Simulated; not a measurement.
# Formation energy and levels of the vacancy V_O in Al2O3 (R-3c)

Wanted: the transition levels of a vacancy in Al2O3 (R-3c), from a cell of 80 host atoms with 1 O taken out.

Calculated with an electronic-structure code; place-levels on PBEsol runs: charge-transition levels and formation energies with image-charge correction and potential alignment at the atomic sites.

The experiments to compare with:

For Al2O3, alpha (corundum) (high-purity reference sample), “Multi-petahertz electron interference in Cr:Al2O3 solid-state material” (2018, pmc:5906618) quotes earlier work: band gap (optical band gap of host from absorption) 8.7 eV [literature value quoted for a high-purity sample; optical absorption edge, temperature …].

## (1) The starting structure

The cell holds 79 atoms: 32 Al and 47 O. Its edges and angles: a = 10.280 Å, b = 10.280 Å, c = 10.280 Å, α = 55.3°, β = 55.3°, γ = 55.3°. It derives from Al2O3 (space group R-3c). Nearest the centre at fractional (0.625, 0.278, 0.472): Al41 at 1.86 Å, Al2 at 1.86 Å, Al53 at 1.97 Å, Al52 at 1.97 Å, O16 at 2.53 Å, O79 at 2.53 Å, O57 at 2.62 Å, O18 at 2.62 Å.

Structure file:

```xyz
79
Lattice="4.7739 2.7562 8.6765 -4.7739 2.7562 8.6765 0.0000 -5.5124 8.6765" Properties=species:S:1:pos:R:3 pbc="T T T"
Al    0.0000    0.0000    8.4326
Al    0.0000    0.0000   11.0896
Al    0.0000    0.0000    1.9252
Al    0.0000    0.0000    4.5822
O     0.9268   -1.3781    5.4228
O     1.6569    0.1136    7.5920
O    -1.6569   -0.1136    5.4228
O     0.7301    1.4917    5.4228
O    -0.7301   -1.4917    7.5920
O    -0.9268    1.3781    7.5920
Al    0.0000   -2.7562   12.7708
Al    0.0000   -2.7562   15.4279
Al    0.0000   -2.7562    6.2634
Al    0.0000   -2.7562    8.9205
O     0.9268   -4.1343    9.7611
O     1.6569   -2.6426   11.9302
O    -1.6569   -2.8698    9.7611
O     0.7301   -1.2645    9.7611
O    -0.7301   -4.2479   11.9302
O    -0.9268   -1.3781   11.9302
Al   -2.3869    1.3781   12.7708
Al   -2.3869    1.3781   15.4279
Al   -2.3869    1.3781    6.2634
Al   -2.3869    1.3781    8.9205
O    -1.4601    0.0000    9.7611
O    -0.7301    1.4917   11.9302
O    -4.0438    1.2645    9.7611
O    -1.6569    2.8698    9.7611
O    -3.1170   -0.1136   11.9302
O    -3.3137    2.7562   11.9302
Al   -2.3869   -1.3781   17.1091
Al   -2.3869   -1.3781   19.7662
Al   -2.3869   -1.3781   10.6017
Al   -2.3869   -1.3781   13.2588
O    -1.4601   -2.7562   14.0994
O    -0.7301   -1.2645   16.2685
O    -4.0438   -1.4917   14.0994
O    -1.6569    0.1136   14.0994
O    -3.1170   -2.8698   16.2685
O    -3.3137    0.0000   16.2685
Al    2.3869    1.3781   12.7708
Al    2.3869    1.3781   15.4279
Al    2.3869    1.3781    6.2634
Al    2.3869    1.3781    8.9205
O     3.3137    0.0000    9.7611
O     4.0438    1.4917   11.9302
O     0.7301    1.2645    9.7611
O     3.1170    2.8698    9.7611
O     1.4601    2.7562   11.9302
Al    2.3869   -1.3781   17.1091
Al    2.3869   -1.3781   19.7662
Al    2.3869   -1.3781   10.6017
Al    2.3869   -1.3781   13.2588
O     3.3137   -2.7562   14.0994
O     4.0438   -1.2645   16.2685
O     0.7301   -1.4917   14.0994
O     3.1170    0.1136   14.0994
O     1.6569   -2.8698   16.2685
O     1.4601    0.0000   16.2685
Al    0.0000    2.7562   17.1091
Al    0.0000    2.7562   19.7662
Al    0.0000    2.7562   10.6017
Al    0.0000    2.7562   13.2588
O     0.9268    1.3781   14.0994
O     1.6569    2.8698   16.2685
O    -1.6569    2.6426   14.0994
O     0.7301    4.2479   14.0994
O    -0.7301    1.2645   16.2685
O    -0.9268    4.1343   16.2685
Al    0.0000    0.0000   21.4474
Al    0.0000    0.0000   24.1045
Al    0.0000    0.0000   14.9400
Al    0.0000    0.0000   17.5970
O     0.9268   -1.3781   18.4376
O     1.6569    0.1136   20.6068
O    -1.6569   -0.1136   18.4376
O     0.7301    1.4917   18.4376
O    -0.7301   -1.4917   20.6068
O    -0.9268    1.3781   20.6068
```

Screening for the image-charge correction: ε∞ = (3.30, 3.30, 3.26), ε0 = (9.72, 9.72, 11.81), computed on the host (DFPT, PBEsol).

The cell's shortest repeat is 9.5 Å.

## (2) Charge states

A transition level is the Fermi level at which two charge states cost the same, so each charge needs its own total energy, at its own relaxed structure.

Random displacements of about 0.05 Å break the site symmetry at the start, so that the relaxation can reach a distorted minimum if there is one. Forces are taken at one point at (¼, ¼, ¼). The cell holds 1 electron more than the neutral one, with a uniform background that keeps it neutral on the whole. The electron count is odd, so at least one spin is unpaired; this run locks the moment at 1 μB.

The sampling was tested on the host first: at the k-points planned (1x1x1 shifted 0.25 0.25 0.25) its energy lies 0.004 eV an atom from the dense-mesh value, under the bound of 0.02 eV set for this test; that bounds the host's error, not the defect's.

One of the inputs; charge, spin and start change from state to state.

qm1_M1.relax/input.yaml reads:

```yaml
crystal:
  lattice:
    - [2.38693371, 1.37809682, 4.33826903]
    - [-2.38693371, 1.37809682, 4.33826903]
    - [0.0, -2.75619364, 4.33826903]
  atoms:
    - { symbol: Al, position: [0.64792089, 0.64792089, 0.64792089] }
    - { symbol: Al, position: [0.85207911, 0.85207911, 0.85207911] }
    - { symbol: Al, position: [0.14792089, 0.14792089, 0.14792089] }
    - { symbol: Al, position: [0.35207911, 0.35207911, 0.35207911] }
    - { symbol: O, position: [0.44414023, 0.05585977, 0.75] }
    - { symbol: O, position: [0.94414023, 0.25, 0.55585977] }
    - { symbol: O, position: [0.05585977, 0.75, 0.44414023] }
    - { symbol: O, position: [0.75, 0.44414023, 0.05585977] }
    - { symbol: O, position: [0.25, 0.55585977, 0.94414023] }
    - { symbol: O, position: [0.55585977, 0.94414023, 0.25] }
  supercell: [2, 2, 2]
  defects: [{ vacancy: 48 }]
total_charge: -1
basis:
  ecutwfc: 420
  xc_grid: 2
hamiltonian:
  xc: pbesol
kpoints:
  mp_grid: { grid: [1, 1, 1], shift: [0.25, 0.25, 0.25] }
magnetization:
  spin_polarized: true
  initial_magnetization: 1
  spin_locking: { lock_magnetization: hard }
scf:
  occupations: { method: fixed }
  max_iter: 80
output:
  forces: true
  charged_corrections: { epsilon: [3.3, 3.3, 3.26], static_epsilon: [9.72, 9.72, 11.81] }
relax:
  f_tol: 0.02
  max_steps: 80
  random_displacement: { amplitude: 0.05, seed: 6125 }
checkpoint:
  write: "../qm1_M1.relax.run"
  compress: false
  write_wavefunctions: true
  write_every: 100000
```

On the command line:

```
> dft run input.yaml --threads 8 --pin off --max-ram 22609MiB --backend cpu --events-out ev --progress --plain --runs-dir out
```

The relaxed structure is kept and the sampling changed to a 2×2×2 shifted mesh.

The run of this state that the levels use, under PBEsol:

qm1_M1.point/input.yaml reads:

```yaml
crystal:
  checkpoint: "../qm1_M1.relax.run"
  host: checkpoint
total_charge: -1
basis:
  ecutwfc: 420
  xc_grid: 2
hamiltonian:
  xc: pbesol
kpoints:
  mp_grid: { grid: [2, 2, 2], shift: [0.5, 0.5, 0.5] }
magnetization:
  spin_polarized: true
  initial_magnetization: 1
  spin_locking: { lock_magnetization: hard }
scf:
  occupations: { method: fermi_dirac, width: 0.01 }
  max_iter: 80
output:
  forces: true
  eigenvalues: true
  charged_corrections:
    epsilon: [3.3, 3.3, 3.26]
    static_epsilon: [9.72, 9.72, 11.81]
    defect_position: [0.625, 0.278073, 0.471927]
  eigenstates: { localisation: true }
  populations: true
  efg: {}
checkpoint:
  read: "../qm1_M1.relax.run"
  write: "../qm1_M1.point.run"
  compress: false
  write_wavefunctions: false
  write_every: 100000
```

Relaxations under PBEsol at one point at (¼, ¼, ¼); times on 8 threads of Arm Neoverse V2, shared host:

```
charge  moment (μB)  occupations    outcome  steps  largest displacement against the far atoms (Å)  time
    −1            1        fixed  converged      5                                            0.11  52 s
     0            0        fixed  converged      5                                            0.10  28 s
    +1            1        fixed  converged      5                                            0.11  57 s
    +2            0        fixed  converged      6                                            0.29  33 s
```

Single points under PBEsol at a 2×2×2 shifted mesh; times on 8 threads of Arm Neoverse V2, shared host:

```
charge  moment (μB)  occupations    outcome  time
    −1            1  fermi-dirac  converged  91 s
     0            0  fermi-dirac  converged  36 s
    +1            1  fermi-dirac  converged  85 s
    +2            0  fermi-dirac  converged  35 s
```

Distances (Å) from the ideal centre to the nearest atoms after relaxation with PBEsol:

```
charge  moment (μB)       1.       2.       3.       4.      5.      6.
    −1            1  Al 1.75  Al 1.76  Al 1.98  Al 1.99  O 2.51  O 2.51
     0            0  Al 1.76  Al 1.77  Al 1.98  Al 1.99  O 2.51  O 2.51
    +1            1  Al 1.97  Al 1.98  Al 2.08  Al 2.08  O 2.47  O 2.47
    +2            0  Al 2.14  Al 2.15  Al 2.16  Al 2.16  O 2.42  O 2.43
```

## (3) place-levels, PBEsol

A charged cell interacts with its images and the background, and its potential has another zero than the host's. place-levels removes the first by a point-charge model, screened by the static dielectric constant since the ions have relaxed around the charge, and the second by comparing potentials at atoms far from the defect.

The host is a run of the defect-free crystal in the same cutoffs, grids and k-points, so that basis and sampling errors cancel in part in the differences. The host is run in a cell of 10 atoms on a matching mesh. Its band edges are searched through the zone by a band path, so the gap is smaller than, or equal to, that on the mesh. Chemical potentials are energies per atom of O (O2 molecule), run with the same functional and cutoff.

levels.point.yaml reads:

```yaml
host:
  run: host.point.run
states: [qm1_M1.point.run, q0.point.run, qp1_M1.point.run, qp2.point.run]
geometry_from:
  qm1_M1.point.run: qm1_M1.relax.run
  q0.point.run: q0.relax.run
  qp1_M1.point.run: qp1_M1.relax.run
  qp2.point.run: qp2.relax.run
  host.point.run: host.relax.run
chemical_potentials:
  O:
    energy: -558.282649
    dataset: "<sha256 of the dataset>"
epsilon: [3.3, 3.3, 3.26]
static_epsilon: [9.72, 9.72, 11.81]
vertical:
  - { from: qm1_M1.point.run, to: qm1_M1.point_neutral.run }
  - { from: qp1_M1.point.run, to: qp1_M1.point_neutral.run }
  - { from: qp2.point.run, to: qp2.point_neutral.run }
```

On the command line:

```
> dft place-levels levels.point.yaml -- --threads 8 --pin off --max-ram 22609MiB
```

Numbers of over 12 decimals in the logs are rounded to 6 here.

What it wrote:

```text
[... repeated set-up lines and file paths are left out, and long positions are rounded to six places ...]
(+2/+1) 2.346 eV above the valence edge, 3.683 eV under the conduction edge
(+1/0) 2.805 eV above the valence edge, 3.225 eV under the conduction edge
(0/-1) 6.030 eV above the valence edge (+6.911 eV without the band-filling correction), 0.000 eV under the conduction edge
formation energy of charge +2: +1.773 eV with the Fermi level at the valence edge
formation energy of charge +1: +4.120 eV with the Fermi level at the valence edge
formation energy of charge 0: +6.924 eV with the Fermi level at the valence edge
formation energy of charge -1: +12.954 eV with the Fermi level at the valence edge
vertical -1 to 0: no energy, since no alignment is typed
  the change from vertical[0].from (qm1_M1.point.run) to vertical[0].to (qm1_M1.point_neutral.run): by its potential at epsilon [3.3, 3.3, 3.26] it stands at 0.626 0.273 0.478, with an rms radius of about 3.7 Å (2.3 2.0 2.0 Å across the planes of the cell's [...]
vertical +1 to 0: no energy, since no alignment is typed
  the change from vertical[1].from (qp1_M1.point.run) to vertical[1].to (qp1_M1.point_neutral.run): by its potential at epsilon [3.3, 3.3, 3.26] it stands at 0.624 0.282 0.468, with an rms radius of about 1.5 Å (0.9 0.9 0.9 Å across the planes of the cell's [...]
vertical +2 to 0: no energy, since no alignment is typed
  the change from vertical[2].from (qp2.point.run) to vertical[2].to (qp2.point_neutral.run): by its potential at epsilon [3.3, 3.3, 3.26] it stands at 0.624 0.285 0.466, with an rms radius of about 1.9 Å (1.1 1.1 1.1 Å across the planes of the cell's [...]
  edges by pbesol, gap 6.030 eV; the host is sampled to repeats of 19.10 Å
  the defect's cells are sampled to repeats of 19.10 Å, like sampling
  charge +2: -43285.8091 eV with its correction of +0.599 eV, at epsilon [9.72, 9.72, 11.81], aligned at sites: -0.1553 eV, mean over 29 atomic sites at or beyond 4.77 Å from the host's site at [0.6250, 0.2779, 0.4721] by the defect at [0.6250, 0.2781, [...]
  charge +1: -43275.9225 eV with its correction of +0.089 eV, at epsilon [9.72, 9.72, 11.81], aligned at sites: -0.1387 eV, mean over 29 atomic sites at or beyond 4.77 Å from the host's site at [0.6250, 0.2779, 0.4721] by the defect at [0.6250, 0.2781, [...]
  charge 0: +0.000 eV for its dipole among its images, +0.002 omitted
  charge -1: -43251.1261 eV with its correction of +0.311 eV, at epsilon [9.72, 9.72, 11.81], aligned at sites: -0.0838 eV, mean over 29 atomic sites at or beyond 4.77 Å from the host's site at [0.6250, 0.2779, 0.4721] by the defect at [0.6250, 0.2781, [...]
  of states[3] (qp2.point.run): it parts from the run that its charge is read beside by 2 carriers, of which the mean alone is read, by its potential at epsilon [3.3, 3.3, 3.26], taken for that of held ions (one typed too small widens it): that is narrow, but [...]
  of states[0] (qm1_M1.point.run): it parts from the run at its places by a charge that spreads by about 2.3 Å along one vector (1.4 Å or more is wide), by its potential at epsilon [3.3, 3.3, 3.26], taken for that of held ions (one typed too small widens it), [...]
  of vertical[0].from (qm1_M1.point.run): its moments are held at its close (magnetization.spin_locking), by a field of 0.202 eV a Bohr magneton, and its energy and levels are of the state that this holds: a run that lets them go can end lower; [...]
  of vertical[2].from (qp2.point.run): its displacements don't fall off away from the defect: farther atoms stand 0.016 Å off the host's places. [...]
  of vertical[2].to (qp2.point_neutral.run): its displacements don't fall off away from the defect: farther atoms stand 0.016 Å off the host's places. [...]
```

Elapsed: 0.43 s, on 8 threads of Arm Neoverse V2, shared host.

Under PBEsol the gap is 6.03 eV, (+2/+1) 2.35, (+1/0) 2.80, (0/−1) 6.03 (with band filling) eV.

Levels between the charges placed, in eV above the valence top:

```
        gap (eV)  (+2/+1)  (+1/0)  (0/−1)
PBEsol      6.03     2.35    2.80    6.03
```

Corrections by state:

```
charge  moment (μB)  image terms and alignment (eV)  band filling (eV)                                ε used  over the lowest of its charge, as the program ranks them, band filling apart (eV)
    +2          0.0                           0.599                  -  principal values (9.72, 9.72, 11.81)                                                                              0.000
    +1          1.0                           0.089                  -  principal values (9.72, 9.72, 11.81)                                                                              0.000
     0          0.0                           0.000                  -                                     -                                                                              0.000
    −1          1.0                           0.311             -0.882  principal values (9.72, 9.72, 11.81)                                                                              0.000
```

The charged structures listed were also run neutral, and place-levels reads from each pair, by the potential or the spins, how wide the charge is by which they differ; that can be the carrier of either run.

```
charge  rms radius (Å)  spread where it is widest against the cell (Å)  wide from (Å)  reading
    +2             1.9                                            1.11           1.36   narrow
    +1             1.5                                            0.92           1.36   narrow
    −1             3.7                                            2.28           1.36     wide
```

The neutral runs of these pairs need not share the spin of the lowest neutral state, and very wide values only mean spread over the cell.

From the program's caveats on the states, each cut to its opening words:

- charge +2: it parts from the run that its charge is read beside by 2 carriers, of which the mean alone is read, by its potential at epsilon [3.3, 3.3, 3.26], taken for [...]
- charge +2: its displacements don't fall off away from the defect: farther atoms stand 0.016 Å off the host's places
- charge −1 (1 μB): it parts from the run at its places by a charge that spreads by about 2.3 Å along one vector (1.4 Å or more is wide), by its potential at epsilon [3.3, 3.3, [...]
- charge −1 (1 μB): a band-filling correction moves a carrier to the host's band edge, which changes its energy by -0.882 eV
- charge −1 (1 μB): the host's ions (past the first shell or, of a walk that freed a part, those that it held) aren't shown at rest: they stand up to 0.027 Å off their sites, 0.08 [...]
- charge −1 (1 μB): its moments are held at its close (magnetization.spin_locking), by a field of 0.202 eV a Bohr magneton, and its energy and levels are of the state that this [...]

Chemical potentials of the elements' reference phases, run alike. Formation energies (elemental references), with the Fermi level at the valence top and at the conduction bottom (gap 6.03 eV):

```
charge  at valence top (eV)  at conduction bottom (eV)  correction included (eV)
    +2                 1.77                      13.83                      0.60
    +1                 4.12                      10.15                      0.09
     0                 6.92                       6.92                      0.00
    −1                12.95                       6.92                     -0.57
```

Fermi level (eV), lowest formation energy (eV) and a bar from the least value:
```
     0.00       1.77 
     0.55       2.87 ######
     1.10       3.96 #############
     1.64       5.06 ###################
     2.19       6.15 ##########################
     2.74       6.86 ##############################
     3.29       6.92 ##############################
     3.84       6.92 ##############################
     4.39       6.92 ##############################
     4.93       6.92 ##############################
     5.48       6.92 ##############################
     6.03       6.92 ##############################
```

(Continued in part 2 of 2.)

[Logs are printed without paths, hosts, clocks, repeated set-up lines and the standing remarks that a program may print on its own settings, such as how far it seeks lower states.]

[Hosts, paths, dates, database ids (printed as entryN), source tags and the programs' standing remarks are cut or masked in the printed files.]

[Where a table of states has a column of steps, it counts the stored structures, which are thinned; the runs took as many ionic steps or more.]

[A defect's name tells the site on which it was built; relaxed atoms can leave that site.]

[For some hosts the program warned that the k-mesh of the response run may be too coarse for force constants and the static dielectric constant; such warnings are not shown here.]
